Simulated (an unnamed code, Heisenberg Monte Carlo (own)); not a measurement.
## FeBiO3: the spin model worked by hand

Task: from a short table of exchange couplings for FeBiO3, derive the molecular field and what follows from it.

Main program and level: unnamed code; PBE with U = 4.5 eV on Fe d; plane-wave spin-polarised DFT, collinear, default PAW files, exchange couplings from one run's states.

Experimental background.

“On the room temperature multiferroic BiFeO3: Magnetic, dielectric and thermal properties” (2009, arxiv:0910.0385) reports for BiFeO3, rhombohedrally distorted perovskite, by SQUID dc magnetisation (large flux-grown single crystal): ordering temperature (Neel temperature, midpoint of susceptibility step) about 635 K [midpoint of a step-like susceptibility anomaly, taken as estimate of the Néel temperature].

In doubt: warnings of the run leave room for a lower electronic state (unnamed code), so energies may not be the lowest and differences between runs may mislead.

## (1) The starting structure

The structure is trigonal, space group R3c (No. 161). Conventional cell: a = 5.588 Å, b = 5.588 Å, c = 13.867 Å, α = 90.00°, β = 90.00°, γ = 120.00°. Fe has 6 O at 1.94 to 2.12 Å nearest. Bi has 6 O at 2.31 to 2.52 Å nearest. O has 2 Fe at 1.94 to 2.12 Å and 2 Bi at 2.31 to 2.52 Å nearest. Farther neighbours and most contacts between anions are not listed.

As a file:

```cif
data_structure
_symmetry_space_group_name_H-M 'R3c:H'
_symmetry_Int_Tables_number 161
_cell_length_a 5.5876
_cell_length_b 5.5876
_cell_length_c 13.8670
_cell_angle_alpha 90.000
_cell_angle_beta 90.000
_cell_angle_gamma 120.000
_cell_volume 374.94
loop_
_atom_site_label
_atom_site_type_symbol
_atom_site_symmetry_multiplicity
_atom_site_Wyckoff_symbol
_atom_site_fract_x
_atom_site_fract_y
_atom_site_fract_z
_atom_site_occupancy
Fe1 Fe 6 a 0.66667 0.33333 0.11213 1
Bi1 Bi 6 a 0.00000 0.00000 0.00000 1
O1 O 18 b 0.43100 0.98800 0.04570 1
```

## (2) Given

The input, input.yaml:

```yaml
crystal:
  lattice:
    - [2.7938, 1.6130011821, 4.6223333333]
    - [-2.7938, 1.6130011821, 4.6223333333]
    - [0.0, -3.2260023641, 4.6223333333]
  atoms:
    - { symbol: Fe, position: [0.2212, 0.2212, 0.2212], spin: 3.8 }
    - { symbol: Fe, position: [0.7212, 0.7212, 0.7212], spin: -3.8 }
    - { symbol: Bi, position: [0.0, 0.0, 0.0] }
    - { symbol: Bi, position: [0.5, 0.5, 0.5] }
    - { symbol: O, position: [0.3973, 0.5233, 0.9423] }
    - { symbol: O, position: [0.9423, 0.3973, 0.5233] }
    - { symbol: O, position: [0.5233, 0.9423, 0.3973] }
    - { symbol: O, position: [0.4423, 0.0233, 0.8973] }
    - { symbol: O, position: [0.0233, 0.8973, 0.4423] }
    - { symbol: O, position: [0.8973, 0.4423, 0.0233] }
magnetization:
  spin_polarized: true
kpoints:
  mp_grid: { grid: [8, 8, 8] }
  band_path:
    path:
      - [0.0, 0.0, 0.0]
      - [-0.5, -0.5, -0.5]
      - [-0.2478478898, -0.7521521102, -0.5]
      - [0.2478478898, -0.5, -0.2478478898]
      - [0.0, -0.5, 0.0]
      - [0.0, 0.0, 0.0]
      - [0.3739239449, -0.3739239449, 0.0]
    npoints: 11
hamiltonian:
  xc: pbe
  hubbard:
    sites: [{ species: Fe, l: d, u_eff: 4.5, starting_ns: occupation_matrices }]
scf:
  occupations: { method: fermi_dirac, width: 0.05 }
  lower_state_search: "off"
output:
  write_bands: true
  eigenstates:
    nscf_kmesh: { grid: [8, 8, 8] }
    top_band: c73
    exchange_couplings: { magnetic: [{ species: Fe }] }
checkpoint:
  read: ground.run
```

Command:

```bash
$ dft run input.yaml --threads 4 --pin off --max-ram 15360MiB --backend cpu --events-out ev --progress --plain --runs-dir out
```

Numbers of over 12 decimals in the logs are rounded to 6 here.

The program printed:

```text
[...]
k-point 1 ↑: bands = [... 45 lower, 10.1052, 10.2842, 10.3752, 10.5616, 13.4985, 13.5167, 13.5538, 14.5528, ... 11 higher]
  k-point 2 ↑: bands = [... 45 lower, 10.0961, 10.3961, 10.4768, 10.6930, 13.4903, 13.5429, 13.6288, 14.3886, ... 11 higher]
  k-point 89 ↓: bands = [... 45 lower, 10.4031, 10.6902, 10.6902, 10.7581, 13.3200, 13.5975, 13.5975, 14.2874, ... 11 higher]
Occupation matrices written to <dir>
[key lines of the parts left out:]
SCF converged after 15 iterations
Magnetization: -0.0000 μB (49.0000 up, 49.0000 down)
Free energy (F): -37152.205159 eV
Fermi energy:    12.130528 eV
```

The job ended after 32 min (4 threads of Arm Neoverse V2, shared host; peak memory 3.7 GiB; 2.1 h of CPU time).

This run about the antiferromagnetic state, at constrained moments, gave the couplings below. The convention is E = −Σ J_ij e_i·e_j over ordered pairs of unit vectors, so every pair counts twice and J > 0 favours parallel moments. The Fe atoms that carry the moments see the same couplings, so one of them stands for all; s is +1 for neighbours whose moment is parallel in this state and −1 for opposed ones.

```
distance (Å)  neighbours z   s  J (meV)
        3.97             6  -1    -16.6
        5.59             6  +1   -0.435
        5.64             6  +1    0.128
```

Shells beyond 5.64 Å are left out: from this cut on the running sum stays, over the next shells, within 2.5 % of the sum out to 11.9 Å, so closeness to the program's value is partly built in; the exercise shows the formula.

## (3) Mean-field temperature

In mean field each spin sees h = 2 J₀ m along its own direction, with J₀ = Σ z s J (the 2 comes from counting each pair twice). For classical unit spins m = coth x − 1/x with x = h/k_BT, which is x/3 for small x, so order sets in at k_BT = 2 J₀/3.

| distance (Å) | z × s × J | term (meV) | running J₀ (meV) | 2 J₀/3k_B (K) |
| --- | --- | --- | --- | --- |
| 3.97 | 6 × (-1) × (-16.6) | 99.6 | 99.6 | 771 |
| 5.59 | 6 × (+1) × (-0.435) | -2.61 | 97.0 | 750 |
| 5.64 | 6 × (+1) × (0.128) | 0.768 | 97.8 | 756 |

With k_B = 0.08617 meV/K: T = 2 × 97.76 / (3 × 0.08617) = 756 K. The program, summing all shells, gives 775 K.

## (4) A check against total energies

The energy of a collinear order is −Σ z s J a spin, with the signs s of that order. Summed by program over every pair out to 11.9 Å, against the free energies of self-consistent runs at a smearing of 0.05 eV (meV a magnetic atom, above «antiferro +−»; q in fractions of the reciprocal vectors of the smallest cell):

| typed order | from the couplings | self-consistent | largest moment (μB) |
| --- | --- | --- | --- |
| antiferro q=(0,1/2,1/2) +−+− | 64.3 | 72.8 | 3.82 |
| antiferro q=(0,0,1/2) +−+− | 101 | 113 | 3.84 |
| antiferro q=(1/2,1/2,1/2) +−+− | 106 | 116 | 3.84 |
| ferro ++ | 200 | 259 | 3.90 |

## (5) Outcome

```yaml
j0_from_the_table: 97.8 meV
mean_field_temperature_by_hand: 756 K
mean_field_temperature_of_the_program: 775 K
```

In words: The table gives J₀ = 97.8 meV and a mean-field temperature of 756 K, 2.4 % from the program's value. Summed by distance, the neighbours at 3.97 Å support the order most, with 99.6 meV. The couplings miss the energies of the other orders by up to 23 %; leaving out the last 1 Å of pairs moves the sums by up to 0.0320 meV. Fluctuations lower the estimate: 518 K by Tyablikov, 536 K by Monte Carlo (own code), smoothed heat-capacity peak and 587 K by its susceptibility peak, against 775 K in mean field.

What this leaves open: The temperatures are classical; the common factor (S+1)/S = 1.4 would raise each of them, so which level comes nearest to experiment can rest on a cancellation. On simple test lattices, Monte Carlo cells of this size put the heat-capacity peak about 5 % under the transition. This exercise is set only for crystals whose listed pairs give the program's mean-field value within 4 %, so that agreement is no test of the method. Temperatures are for classical spins of fixed length. The cell is a database entry; whether it is the phase that this substance takes at low temperature was not checked, so the results belong to this structure alone. The program's own search for lower states was off in the run that this rests on.

Calculation against experiment:

| quantity | measured | mean field, by hand | Tyablikov | Monte Carlo (own code), smoothed heat-capacity peak | its susceptibility peak |
| --- | --- | --- | --- | --- | --- |
| ordering temperature (K) | 635 | 756 (+19.1 %) | 518 (-18.4 %) | 536 (-15.6 %) | 587 (-7.5 %) |

Measured values from arxiv:0910.0385 (2009).

How well it matches: For the ordering temperature, of the levels listed nearest comes its susceptibility peak (-7.5 %, good agreement) and farthest mean field, by hand (+19.1 %, fair agreement). No cell relaxation is part of this session.

[Logs and program files are shortened in this print: banners, set-up blocks, solver, clock and traceback lines can be left out without a mark of their own.]

[Logs are printed without paths, hosts, clocks, repeated set-up lines and the standing remarks that a program may print on its own settings, such as how far it seeks lower states.]

[Hosts, paths, dates, database ids (printed as entryN), source tags and the programs' standing remarks are cut or masked in the printed files.]

[Where a cell is said to come from a database of computed structures, the database is the Materials Project.]
